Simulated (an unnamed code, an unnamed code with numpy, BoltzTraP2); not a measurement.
# Carriers in GaP, part 3 of 3

How do electrons and holes move in GaP? Find the band edges, their curvature and the transport coefficients against doping.

unnamed code; DFT LDA, scalar-relativistic, plane waves, PAW.

So far, gap (eV): step 7 (curvature at the band edges) 1.44.

### 9. The same bands in BoltzTraP2 (continued)

Resolved: 1.6 or more steps of the interpolation mesh to the thermal or Fermi wavevector, and some 400 points in the thermal shell; interpolated between the rows of .condtens and .halltens to the stated doping; x, y and z agree. Transport, by row:

```
T (K)  doping (cm^-3, + holes)  mu - E_VBM (eV)  S x (uV/K)  sigma/tau x (1/(Ω m s))  kappa_e/tau x (W/(m K s))  R_H xyz, B along z (cm³/C)  resolved by the mesh
  300                 -1.00e21            1.652       -58.3                  8.01e19                    5.47e14                    -0.00491                   yes
  300                 -3.00e20            1.541      -107.1                  2.45e19                    1.63e14                     -0.0175                    no
  300                 -1.00e20            1.482      -170.9                  8.24e18                    5.42e13                     -0.0539                    no
  300                 -3.00e19            1.438      -257.3                  2.51e18                    1.60e13                       -0.18                   yes
  300                 -1.00e19            1.405      -346.5                  8.40e17                    5.29e12                      -0.541                   yes
  300                 -1.00e18            1.344      -542.3                  8.42e16                    5.25e11                       -5.42                   yes
  300                  1.00e18            0.092         548                  6.85e16                    3.90e11                        6.29                   yes
  300                  1.00e19           0.0303       351.5                  6.92e17                    3.90e12                       0.626                   yes
  300                  3.00e19          -0.0026       260.2                  2.12e18                    1.17e13                       0.206                   yes
  300                  1.00e20          -0.0472       163.7                  7.21e18                    4.02e13                      0.0588                    no
  300                  3.00e20          -0.1115        86.3                  2.15e19                    1.31e14                      0.0188                    no
  300                  1.00e21          -0.2509        40.5                  6.51e19                    4.48e14                     0.00514                   yes
  550                 -1.00e21            1.642      -100.9                  7.91e19                    9.78e14                     -0.0049                   yes
  550                 -3.00e20             1.52      -171.4                  2.42e19                    2.84e14                     -0.0171                   yes
  550                 -1.00e20            1.446      -251.5                  8.14e18                    9.39e13                     -0.0523                   yes
  550                 -3.00e19             1.38      -348.7                  2.45e18                    2.81e13                      -0.175                   yes
  550                 -1.00e19            1.326      -441.3                  8.19e17                    9.35e12                      -0.527                   yes
  550                 -1.00e18            1.215      -638.7                  8.20e16                    9.32e11                       -5.28                   yes
  550                  1.00e18           0.2168       618.9                  6.99e16                    6.62e11                         5.8                   yes
  550                  1.00e19           0.1063       420.9                  7.00e17                    6.65e12                       0.579                   yes
  550                  3.00e19           0.0512       327.2                  2.10e18                    2.01e13                       0.192                   yes
  550                  1.00e20          -0.0163       226.5                  7.00e18                    6.91e13                      0.0565                   yes
  550                  3.00e20          -0.0968       141.4                  2.06e19                    2.22e14                      0.0181                   yes
  550                  1.00e21          -0.2438        73.6                  6.36e19                    7.78e14                     0.00501                   yes
  800                 -1.00e21            1.625      -137.5                  7.88e19                    1.36e15                    -0.00484                   yes
  800                 -3.00e20            1.488      -219.4                  2.40e19                    4.01e14                     -0.0167                   yes
  800                 -1.00e20            1.395      -305.6                  8.04e18                    1.33e14                     -0.0508                   yes
  800                 -3.00e19            1.306        -406                  2.42e18                    3.98e13                       -0.17                   yes
  800                 -1.00e19            1.228      -499.6                  8.06e17                    1.32e13                      -0.512                   yes
  800                 -1.00e18            1.068      -697.4                  8.07e16                    1.32e12                       -5.12                   yes
  800                  1.00e18           0.3574         664                  6.82e16                    9.56e11                        5.54                   yes
  800                  1.00e19           0.1975       465.9                  6.82e17                    9.55e12                       0.553                   yes
  800                  3.00e19           0.1193       371.9                  2.04e18                    2.88e13                       0.184                   yes
  800                  1.00e20           0.0278       270.4                  6.78e18                    9.77e13                      0.0545                   yes
  800                  3.00e20          -0.0719       182.6                  2.00e19                    3.05e14                      0.0177                   yes
  800                  1.00e21          -0.2321       103.4                  6.26e19                    1.06e15                     0.00496                   yes
```

Where its mesh resolves the carriers it lies within 3 µV/K of the own sums, in the mean over directions.

### 10. Transport again, with the gap or the interpolation changed

A gap that is too small overstates the minority carriers when hot, so the conduction bands are shifted up rigidly.

This step: DFT LDA, scalar-relativistic, plane waves, PAW (unnamed code with numpy post-processing).

This step gave:

```yaml
gap_used: 2.21 eV
```

Mean of the diagonal. Seebeck coefficient against n-type doping:

```
n-type doping (cm^-3)  300 K (μV/K)  600 K (μV/K)  900 K (μV/K)
               1.0e17          -743          -851          -914
               1.0e18          -545          -653          -716
               3.0e18          -451          -558          -622
               1.0e19          -349          -455          -518
               3.0e19          -259          -362          -424
               1.0e20          -171          -264          -323
               3.0e20          -106          -182          -236
               1.0e21           -58          -109          -150
```

Mean of the diagonal. Table of Seebeck coefficient by p-type doping:

```
p-type doping (cm^-3)  300 K (μV/K)  600 K (μV/K)  900 K (μV/K)
               1.0e17           748           828           877
               1.0e18           550           629           678
               3.0e18           455           534           584
               1.0e19           353           431           480
               3.0e19           261           337           386
               1.0e20           165           236           284
               3.0e20          85.8           150           196
               1.0e21          41.3            80           114
```

Settings: bands on 20×20×20 points, 1607 star functions (5 a point), sums on 120×120×120; conduction bands shifted by 0.77 eV, to a gap of 2.21 eV (a typed value near the measured gaps).

For p-type 1e18 cm⁻³ at 900 K the Seebeck coefficient goes from 677 to 678 µV/K.

### 11. Results

| Property | Result |
| --- | --- |
| gap | 1.438 eV, indirect |
| valence-band maximum | Γ |
| conduction-band minimum | Γ–X at 0.85 |
| electron masses (mₑ) | 0.224, 0.224, 1.06 |
| electron valleys | 6 |
| hole masses along [100], from the top branch down (mₑ) | 0.316, 0.316, 0.0933 |
| hole masses along [111], from the top branch down (mₑ) | 0.848, 0.848, 0.0716 |
| Seebeck coefficient at 300 K, n-type 1e19 cm⁻³ (x, y, z) | -349, -349, -349 µV/K |
| Seebeck coefficient at 300 K, p-type 1e19 cm⁻³ (x, y, z) | 353, 353, 353 µV/K |

What this shows: GaP has an indirect gap of 1.44 eV at this level, from Γ to Γ–X at 0.85, with conductivity masses of 0.30 mₑ (from the curvature) for electrons and 0.41 mₑ (thermal average) for holes. The conduction valley is strongly anisotropic: its heaviest mass is 4.7 times its lightest. A second conduction valley lies only 0.062 eV higher, within a few kT at 300 K, so it holds a share of the electrons that grows with its mass, and the mass of the lowest valley alone does not describe them. The valence top is 3-fold degenerate, so holes have several branches whose masses depend on direction. Spin–orbit coupling, left out here, would split a branch off, which lowers the hole density of states and the p-type Seebeck coefficient. At 1e20 cm⁻³ and 300 K the power factor over τ is larger for electrons, by a factor of 1.2; equal relaxation times are assumed, which favours heavy bands. BoltzTraP2 and the finer own interpolation differ by 1 µV/K in the median over 8 shared points, 2 at most. Between 1e17 and 1e18 cm⁻³ the Seebeck coefficient of holes falls by 198 µV/K, the (k/e) ln 10 = 198 µV/K a decade of a non-degenerate gas. The Lorenz number goes from 1.86 there (1.86 for one parabolic band at constant τ) to 2.39 at 1e21 cm⁻³, near the degenerate limit of 2.44, in 1e-8 V²/K². The order of the valleys is fragile: by their volume potentials in LDA the L valley drops below the Γ–X at 0.85 valley at a volume change of about +1.3 %. Semilocal functionals usually give gaps that are too small, and light masses that are too light along with them. Spin–orbit coupling is left out, which can shift and split bands of the heavier elements. The cell is held at the given size, where this functional leaves a pressure of -2.7 GPa; gaps, masses and elastic constants belong to that cell.

Wall times in the study that this comes from, which may hold more runs than are used here (LDA, GaP, 2 atoms), all on 4 threads of Arm Neoverse V2, shared host:

| program | run | k-mesh | cutoff | dense mesh | wall time |
| --- | --- | --- | --- | --- | --- |
| unnamed code | SCF | 8×8×8 | 420 eV | – | 0.64 s |
| unnamed code | SCF, dense-mesh levels and bands, from a saved state | 8×8×8 | 420 eV | 20×20×20 | 3.1 s |
| BoltzTraP2 | BoltzTraP2 interpolation and integration | – | – | 20×20×20 | 6.5 s |

[Launcher and loader lines and one remark on files are left out of these logs.]

[Logs are printed without paths, hosts, clocks, repeated set-up lines and the standing remarks that a program may print on its own settings, such as how far it seeks lower states.]

[Hosts, paths, dates, database ids (printed as entryN), source tags and the programs' standing remarks are cut or masked in the printed files.]
